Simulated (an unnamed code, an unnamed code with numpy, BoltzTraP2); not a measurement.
# BaO2: band edges, effective masses and transport, part 2 of 2

Aim: where do the bands of BaO2 have their extrema, how heavy are electrons and holes, and what Seebeck coefficient follows?

unnamed code; DFT LDA, scalar-relativistic, plane waves, PAW.

So far, gap on the ground-state mesh (eV): step 2 (a first look on a coarse mesh) 2.30; step 3 (rough relaxation) 1.66; step 4 (relaxation) 1.69; step 5 (tight relaxation) 1.68; step 7 (curvature at the band edges) 1.68.

**8. Boltzmann transport at constant relaxation time**

The bands are interpolated by star functions and summed on a fine mesh. With rigid bands and one relaxation time τ, the Seebeck coefficient is free of τ and the conductivities scale with it.

This step: DFT LDA, scalar-relativistic, plane waves, PAW (unnamed code with numpy post-processing).

This step gave:

- hole density-of-states mass at 300 K: 1.86 m_e, all valleys
- electron density-of-states mass at 300 K: 0.611 m_e, all valleys; rough where light
- gap used: 1.681 eV

Rigid bands, constant relaxation time; rows that the mesh does not resolve are left out. Transport, by row, the first 40 of 48 rows:

```csv
T (K),"doping (cm^-3, + holes)",mu - E_VBM (eV),S x (uV/K),S y (uV/K),S z (uV/K),sigma/tau x (1/(Ω m s)),sigma/tau y (1/(Ω m s)),sigma/tau z (1/(Ω m s)),kappa_e/tau x (W/(m K s)),kappa_e/tau y (W/(m K s)),kappa_e/tau z (W/(m K s)),S² sigma/tau x (W/(m K² s)),S² sigma/tau y (W/(m K² s)),S² sigma/tau z (W/(m K² s)),"R_H, B along z (cm³/C)",Lorenz number (1e-8 V²/K²),conductivity mass (m_e),minority/majority carriers,mean S with tau ~ 1/DOS (uV/K)
300,-1.00e21,2.11,-32.9,-23.7,-34.7,4.39e19,9.28e18,7.58e19,3.15e14,6.71e13,5.44e14,4.75e10,5.20e9,9.14e10,-0.00624,2.39,0.656,2.30e-37,-22.9
300,-3.00e20,1.925,-56,-27.8,-58.2,1.39e19,5.01e18,2.31e19,1.06e14,3.47e13,1.77e14,4.35e10,3.88e9,7.82e10,-0.0207,2.52,0.603,9.60e-34,-3.9
300,-1.00e20,1.803,-84.8,-72.2,-85,4.72e18,2.30e18,7.80e18,3.25e13,1.43e13,5.37e13,3.40e10,1.20e10,5.63e10,-0.0624,2.26,0.57,3.30e-31,-51.9
300,-3.00e19,1.727,-155.6,-147.7,-155.7,1.43e18,7.49e17,2.36e18,8.79e12,4.24e12,1.45e13,3.46e10,1.63e10,5.71e10,-0.208,2.02,0.559,2.10e-29,-117.2
300,-1.00e19,1.684,-238.7,-231.9,-238.9,4.76e17,2.54e17,7.85e17,2.78e12,1.37e12,4.58e12,2.71e10,1.37e10,4.48e10,-0.623,1.92,0.558,3.30e-28,-196.1
300,-3.00e18,1.648,-338.2,-331.6,-338.3,1.43e17,7.68e16,2.35e17,8.14e11,4.05e11,1.34e12,1.63e10,8.45e9,2.69e10,-2.08,1.88,0.558,4.40e-27,-293.4
300,-1.00e18,1.618,-431.6,-425.1,-431.8,4.76e16,2.57e16,7.84e16,2.69e11,1.34e11,4.44e11,8.86e9,4.64e9,1.46e10,-6.23,1.86,0.558,4.20e-26,-386.1
300,-1.00e17,1.558,-629.5,-623,-629.6,4.76e15,2.57e15,7.84e15,2.68e10,1.34e10,4.43e10,1.88e9,9.97e8,3.11e9,-62.3,1.86,0.558,4.30e-24,-583.6
300,1.00e17,0.167,762.8,802.2,815.5,3.76e15,2.76e15,2.89e14,1.99e10,2.04e10,2.98e9,2.19e9,1.78e9,1.92e8,61.8,2.12,1.24,4.40e-24,700.5
300,1.00e18,0.1073,564.5,604,617.4,3.76e16,2.76e16,2.89e15,1.99e11,2.04e11,2.98e10,1.20e10,1.01e10,1.10e9,6.18,2.12,1.24,4.30e-26,502.3
300,3.00e18,0.0787,470.2,509.8,523.4,1.12e17,8.28e16,8.67e15,5.97e11,6.12e11,8.95e10,2.49e10,2.15e10,2.38e9,2.06,2.12,1.24,4.80e-27,408
300,1.00e19,0.0467,367.9,407.6,422.1,3.72e17,2.76e17,2.88e16,1.99e12,2.04e12,3.00e11,5.03e10,4.58e10,5.14e9,0.618,2.13,1.25,4.20e-28,305.7
300,3.00e19,0.016,277,317.3,334.1,1.09e18,8.25e17,8.61e16,5.92e12,6.16e12,9.09e11,8.35e10,8.31e10,9.62e9,0.206,2.16,1.27,4.20e-29,214.9
300,1.00e20,-0.0224,185.6,227.4,252.1,3.36e18,2.73e18,2.85e17,1.92e13,2.06e13,3.11e12,1.16e11,1.41e11,1.81e10,0.0614,2.25,1.33,2.90e-30,123.3
300,3.00e20,-0.067,119.4,162.5,204.6,8.40e18,8.05e18,8.78e17,5.26e13,6.09e13,9.50e12,1.20e11,2.13e11,3.67e10,0.0203,2.37,1.46,1.70e-31,55.7
300,1.00e21,-0.1313,75.5,112,165.4,1.93e19,2.54e19,3.65e18,1.33e14,1.78e14,3.03e13,1.10e11,3.19e11,9.98e10,0.006,2.35,1.75,4.20e-33,18.1
600,-1.00e21,2.105,-64.2,-41.5,-65,4.39e19,9.18e18,7.57e19,6.05e14,1.26e14,1.04e15,1.81e11,1.58e10,3.20e11,-0.00619,2.29,0.657,5.80e-19,-39.4
600,-3.00e20,1.906,-108.7,-66.6,-111.1,1.38e19,4.58e18,2.31e19,2.01e14,5.82e13,3.40e14,1.62e11,2.03e10,2.85e11,-0.0208,2.41,0.612,9.10e-17,-37.9
600,-1.00e20,1.781,-160.5,-128,-162.1,4.68e18,2.02e18,7.76e18,6.58e13,2.15e13,1.11e14,1.20e11,3.31e10,2.04e11,-0.0625,2.29,0.585,3.00e-15,-96.9
600,-3.00e19,1.688,-245.4,-219.3,-246.5,1.41e18,6.65e17,2.34e18,1.86e13,6.49e12,3.13e13,8.51e10,3.20e10,1.42e11,-0.208,2.13,0.574,6.10e-14,-184.9
600,-1.00e19,1.621,-334.4,-310.3,-335.5,4.72e17,2.27e17,7.81e17,6.06e12,2.15e12,1.02e13,5.28e10,2.19e10,8.78e10,-0.624,2.07,0.571,6.70e-13,-274.1
600,-3.00e18,1.556,-436.1,-412.7,-437.2,1.42e17,6.87e16,2.34e17,1.80e12,6.44e11,3.03e12,2.70e10,1.17e10,4.48e10,-2.08,2.05,0.57,7.90e-12,-375.8
600,-1.00e18,1.498,-530.2,-507,-531.3,4.72e16,2.30e16,7.81e16,5.99e11,2.15e11,1.01e12,1.33e10,5.90e9,2.20e10,-6.24,2.04,0.57,7.30e-11,-469.9
600,-1.00e17,1.378,-728.4,-705.2,-729.4,4.72e15,2.30e15,7.81e15,5.98e10,2.15e10,1.00e11,2.51e9,1.14e9,4.15e9,-62.4,2.04,0.57,7.30e-9,-668
600,1.00e17,0.41,892.8,944.5,1026,2.29e15,2.50e15,3.94e14,2.60e10,3.22e10,7.72e9,1.82e9,2.23e9,4.15e8,62.4,2.12,1.63,7.40e-9,814.6
600,1.00e18,0.2909,694.4,746.1,827.2,2.29e16,2.50e16,3.94e15,2.60e11,3.22e11,7.72e10,1.10e10,1.39e10,2.70e9,6.24,2.12,1.63,7.30e-11,616.3
600,3.00e18,0.234,599.9,651.5,732.6,6.85e16,7.49e16,1.18e16,7.80e11,9.66e11,2.32e11,2.47e10,3.18e10,6.36e9,2.08,2.12,1.63,8.20e-12,521.8
600,1.00e19,0.1714,496.7,548.2,629.2,2.28e17,2.50e17,3.95e16,2.60e12,3.21e12,7.71e11,5.61e10,7.50e10,1.57e10,0.624,2.12,1.64,7.30e-13,418.5
600,3.00e19,0.1138,403.4,454.6,535.7,6.76e17,7.48e17,1.19e17,7.74e12,9.59e12,2.30e12,1.10e11,1.54e11,3.42e10,0.208,2.12,1.64,8.00e-14,325.2
600,1.00e20,0.0487,304.5,354.4,435.4,2.18e18,2.48e18,4.03e17,2.53e13,3.15e13,7.60e12,2.02e11,3.11e11,7.64e10,0.0621,2.12,1.67,6.80e-15,226.3
600,3.00e20,-0.0153,222,268.2,348.3,5.99e18,7.32e18,1.26e18,7.18e13,9.04e13,2.23e13,2.95e11,5.26e11,1.53e11,0.0205,2.11,1.74,6.60e-16,144.4
600,1.00e21,-0.0975,149.2,183.3,257.4,1.63e19,2.33e19,4.74e18,2.07e14,2.71e14,7.36e13,3.62e11,7.84e11,3.14e11,0.00599,2.07,1.91,4.00e-17,78.9
900,-1.00e21,2.094,-91.1,-58.5,-92.1,4.38e19,8.94e18,7.54e19,8.62e14,1.76e14,1.48e15,3.63e11,3.06e10,6.39e11,-0.00612,2.18,0.66,1.30e-12,-55.2
900,-3.00e20,1.879,-152.4,-103.7,-155,1.36e19,4.13e18,2.30e19,2.80e14,7.23e13,4.77e14,3.16e11,4.44e10,5.53e11,-0.0209,2.26,0.623,7.00e-11,-74.9
900,-1.00e20,1.742,-220.5,-173.8,-223,4.61e18,1.72e18,7.72e18,9.60e13,2.61e13,1.63e14,2.24e11,5.20e10,3.84e11,-0.0628,2.25,0.602,1.20e-9,-139.9
900,-3.00e19,1.627,-312.2,-268.8,-314.6,1.39e18,5.63e17,2.32e18,2.86e13,7.95e12,4.85e13,1.36e11,4.07e10,2.30e11,-0.209,2.21,0.593,1.80e-8,-233
900,-1.00e19,1.534,-403.2,-361,-405.5,4.65e17,1.92e17,7.75e17,9.48e12,2.66e12,1.61e13,7.56e10,2.50e10,1.27e11,-0.627,2.19,0.59,1.80e-7,-324.5
900,-3.00e18,1.438,-505.6,-463.9,-507.9,1.40e17,5.82e16,2.33e17,2.84e12,7.97e11,4.82e12,3.57e10,1.25e10,6.00e10,-2.09,2.18,0.589,2.00e-6,-427.1
900,-1.00e18,1.353,-599.9,-558.2,-602.2,4.65e16,1.94e16,7.75e16,9.46e11,2.68e11,1.60e12,1.67e10,6.06e9,2.81e10,-6.27,2.18,0.589,1.90e-5,-521.4
900,-1.00e17,1.174,-796.5,-751.6,-800,4.67e15,1.95e15,7.77e15,1.09e11,4.63e10,1.66e11,2.96e9,1.10e9,4.97e9,-62.4,2.48,0.589,0.0019,-719.4
```

Mean of the diagonal. Table of Seebeck coefficient by p-type doping:

```csv
p-type doping (cm^-3),300 K (μV/K),600 K (μV/K),900 K (μV/K)
1.0e17,794,954,1001
1.0e18,595,756,829
3.0e18,501,661,735
1.0e19,399,558,631
3.0e19,310,465,537
1.0e20,222,365,434
3.0e20,162,280,343
1.0e21,118,197,248
```

The density of states has structure finer than the step of the table below, so its rows give means over 0.2 eV, whole bins alone (the curve runs from -1.5 to 3.18 eV). Peaks (eV: height): -1.10: 3.62, -0.48: 2.89.

Table of density of states by energy, zero at the valence-band maximum; means over each step:

```csv
energy (eV),density of states (states/eV/cell)
-1.4,2.23
-1.2,2.60
-1.0,3.36
-0.8,2.45
-0.6,2.53
-0.4,2.45
-0.2,1.29
0.0,0.0957
0.2,0
0.4,0
0.6,0
0.8,0
1.0,0
1.2,0
1.4,0
1.6,0.00125
1.8,0.0521
2.0,0.162
2.2,0.242
2.4,0.276
2.6,0.302
2.8,0.446
3.0,0.674
```

Settings: bands on 12×12×12 points, 1817 star functions (5 a point), sums on 70×70×70; no shift of the gap.

The thermal density-of-states mass of electrons, 0.61 mₑ, agrees with 0.60 mₑ from the curvature and the valley count.

**9. The same bands in BoltzTraP2**

BoltzTraP2 reads the same dense bands, as an independent check.

This step: DFT LDA, scalar-relativistic, plane waves, PAW; rigid bands, constant relaxation time (BoltzTraP2 26.3.1).

Command:

```sh
> btp2 -vv -n 2 interpolate -m 3 -e -0.1 -E 0.1 boltztrap.boltztrap
> btp2 -vv -n 2 integrate interpolation.bt2 200:900:200
```

Run time: 6.4 s. Hardware: 2 threads of Arm Neoverse V1, shared host; peak memory 0.37 GiB.

Resolved: 1.6 or more steps of the interpolation mesh to the thermal or Fermi wavevector, and some 400 points in the thermal shell; interpolated between the rows of .condtens and .halltens to the stated doping. Transport, by row, the first 40 of 48 rows:

```csv
T (K),"doping (cm^-3, + holes)",mu - E_VBM (eV),S x (uV/K),S y (uV/K),S z (uV/K),sigma/tau x (1/(Ω m s)),sigma/tau y (1/(Ω m s)),sigma/tau z (1/(Ω m s)),kappa_e/tau x (W/(m K s)),kappa_e/tau y (W/(m K s)),kappa_e/tau z (W/(m K s)),"R_H xyz, B along z (cm³/C)",resolved by the mesh
200,-1.00e21,2.114,-33,-12.1,-58.4,4.38e19,8.23e18,4.85e19,2.14e14,5.09e13,3.61e14,-0.00766,no
200,-3.00e20,1.933,-52,-21,-37.6,1.45e19,4.94e18,2.87e19,6.79e13,2.60e13,1.20e14,-0.0219,no
200,-1.00e20,1.802,-41.7,-53,-12.8,4.89e18,2.51e18,6.86e18,2.06e13,8.10e12,3.30e13,-0.0593,no
200,-3.00e19,1.735,-135.9,-117.8,-129.4,1.25e18,8.11e17,3.20e18,6.81e12,2.78e12,6.79e12,-0.192,no
200,-1.00e19,1.698,-155.8,-181.8,-282.8,5.02e17,2.51e17,6.46e17,2.31e12,1.18e12,1.17e12,-0.64,no
200,-1.00e18,1.649,-360.7,-361.9,-520.1,5.27e16,2.70e16,4.27e16,1.62e11,1.04e11,7.47e10,-6.03,no
200,1.00e18,0.0594,519.7,523.8,517.2,4.31e16,2.69e16,2.88e15,1.06e11,1.42e11,1.38e10,6.35,no
200,1.00e19,0.0179,316.3,336.8,323.3,4.45e17,2.64e17,2.87e16,1.14e12,1.34e12,1.41e11,0.647,no
200,3.00e19,-0.0047,214.4,258.1,238.6,1.37e18,7.92e17,8.49e16,3.92e12,3.64e12,4.29e11,0.216,no
200,1.00e20,-0.0359,113.3,164.4,162.6,3.97e18,2.85e18,2.74e17,1.64e13,1.21e13,1.46e12,0.06,no
200,3.00e20,-0.0774,104.7,115.9,124.2,8.32e18,7.93e18,7.92e17,4.41e13,4.44e13,5.24e12,0.0209,no
200,1.00e21,-0.1384,24.7,65.3,121.3,2.15e19,2.61e19,3.27e18,9.22e13,1.31e14,1.85e13,0.00587,no
400,-1.00e21,2.11,-50.7,-27.2,-66.7,4.42e19,9.11e18,6.58e19,4.08e14,9.12e13,7.87e14,-0.00664,no
400,-3.00e20,1.921,-82.3,-44.7,-83.5,1.40e19,4.87e18,2.54e19,1.36e14,4.45e13,2.12e14,-0.0208,no
400,-1.00e20,1.796,-107.4,-89.1,-99.2,4.68e18,2.19e18,7.10e18,4.24e13,1.68e13,8.30e13,-0.0635,no
400,-3.00e19,1.716,-192.9,-176.6,-178.3,1.39e18,7.25e17,2.56e18,1.15e13,4.97e12,1.72e13,-0.208,no
400,-1.00e19,1.666,-273.1,-264,-283.9,4.71e17,2.47e17,8.09e17,3.96e12,1.68e12,4.60e12,-0.622,no
400,-1.00e18,1.581,-464.3,-457.7,-490.6,4.79e16,2.50e16,7.60e16,3.93e11,1.69e11,4.05e11,-6.21,no
400,1.00e18,0.1633,612.9,666.6,710.8,3.18e16,2.66e16,3.09e15,2.28e11,2.61e11,4.75e10,6.22,no
400,1.00e19,0.0832,415.4,469.6,514.8,3.16e17,2.66e17,3.10e16,2.29e12,2.61e12,4.79e11,0.622,no
400,3.00e19,0.0437,322.9,377.5,424.5,9.30e17,7.99e17,9.32e16,6.89e12,7.79e12,1.44e12,0.207,no
400,1.00e20,-0.0029,228.3,281.6,334,2.90e18,2.66e18,3.15e17,2.26e13,2.57e13,4.75e12,0.0616,yes
400,3.00e20,-0.0528,158.7,205.4,266.7,7.46e18,7.86e18,9.97e17,6.05e13,7.48e13,1.38e13,0.0203,no
400,1.00e21,-0.1218,96.2,138.2,201.6,1.84e19,2.48e19,3.99e18,1.62e14,2.20e14,4.37e13,0.00601,no
600,-1.00e21,2.105,-65.4,-39.5,-77.1,4.40e19,9.15e18,7.27e19,6.00e14,1.28e14,1.07e15,-0.00634,no
600,-3.00e20,1.907,-110.9,-69.5,-113.2,1.38e19,4.58e18,2.40e19,1.98e14,5.83e13,3.15e14,-0.0208,no
600,-1.00e20,1.781,-159.9,-127.1,-161.5,4.64e18,2.00e18,7.50e18,6.60e13,2.18e13,1.19e14,-0.0632,no
600,-3.00e19,1.687,-245.9,-218.7,-239.8,1.40e18,6.61e17,2.38e18,1.85e13,6.46e12,3.21e13,-0.209,no
600,-1.00e19,1.621,-334,-309.6,-332.8,4.68e17,2.26e17,7.91e17,6.09e12,2.15e12,9.85e12,-0.627,no
600,-1.00e18,1.497,-529,-506.1,-531.7,4.69e16,2.29e16,7.83e16,6.06e11,2.15e11,9.39e11,-6.26,no
600,1.00e18,0.291,693,746.3,826.5,2.30e16,2.50e16,3.94e15,2.61e11,3.19e11,7.60e10,6.23,yes
600,1.00e19,0.1715,495.3,548.4,629.1,2.29e17,2.50e17,3.95e16,2.62e12,3.19e12,7.68e11,0.623,yes
600,3.00e19,0.1139,402.1,454.8,535.6,6.80e17,7.48e17,1.19e17,7.80e12,9.52e12,2.30e12,0.207,yes
600,1.00e20,0.0488,303.3,354.4,435.3,2.18e18,2.48e18,4.03e17,2.55e13,3.13e13,7.60e12,0.062,yes
600,3.00e20,-0.0153,221.3,267.8,348.2,6.00e18,7.34e18,1.26e18,7.21e13,9.03e13,2.23e13,0.0205,yes
600,1.00e21,-0.0975,148,182.8,257.3,1.63e19,2.34e19,4.73e18,2.08e14,2.72e14,7.37e13,0.00599,yes
800,-1.00e21,2.099,-82.5,-51.4,-89.1,4.38e19,9.04e18,7.48e19,7.81e14,1.61e14,1.34e15,-0.00621,no
800,-3.00e20,1.889,-139.5,-93.4,-141.8,1.37e19,4.28e18,2.33e19,2.53e14,6.81e13,4.21e14,-0.0208,no
800,-1.00e20,1.757,-202.6,-159.5,-205.2,4.61e18,1.81e18,7.64e18,8.67e13,2.51e13,1.50e14,-0.0631,no
800,-3.00e19,1.649,-292.3,-253.3,-291.6,1.39e18,5.93e17,2.33e18,2.54e13,7.57e12,4.42e13,-0.21,no
```

Where its mesh resolves the carriers it lies within 1 µV/K of the own sums, in the mean over directions.

**10. Results**

* gap: 1.681 eV, indirect
* valence-band maximum: T
* conduction-band minimum: Γ
* electron masses (mₑ): 0.36, 0.588, 1.03
* hole masses along [100], from the top branch down (mₑ): 0.4
* hole masses along [001], from the top branch down (mₑ): 6.01
* Seebeck coefficient at 300 K, n-type 1e19 cm⁻³ (x, y, z): -239, -232, -239 µV/K
* Seebeck coefficient at 300 K, p-type 1e19 cm⁻³ (x, y, z): 368, 408, 422 µV/K

BaO2 has an indirect gap of 1.68 eV at this level, from T to Γ, with conductivity masses of 0.55 mₑ (from the curvature) for electrons and 1.2 mₑ (thermal average) for holes. The conduction valley is anisotropic: its heaviest mass is 2.9 times its lightest. At 1e20 cm⁻³ and 300 K the power factor over τ is larger for holes, by a factor of 2.7; equal relaxation times are assumed, which favours heavy bands. BoltzTraP2 and the finer own interpolation differ by 0 µV/K in the median over 6 shared points, 1 at most. Between 1e17 and 1e18 cm⁻³ the Seebeck coefficient of holes falls by 198 µV/K, the (k/e) ln 10 = 198 µV/K a decade of a non-degenerate gas. Semilocal functionals usually give gaps that are too small, and light masses that are too light along with them. Spin–orbit coupling is left out, which can shift and split bands of the heavier elements. Heavy hole masses rest on level differences of a few meV, which the changing plane-wave count disturbs at this cutoff; they can be off by a quarter.

[Launcher and loader lines and one remark on files are left out of these logs.]

[Logs are printed without paths, hosts, clocks, repeated set-up lines and the standing remarks that a program may print on its own settings, such as how far it seeks lower states.]

[Hosts, paths, dates, database ids (printed as entryN), source tags and the programs' standing remarks are cut or masked in the printed files.]
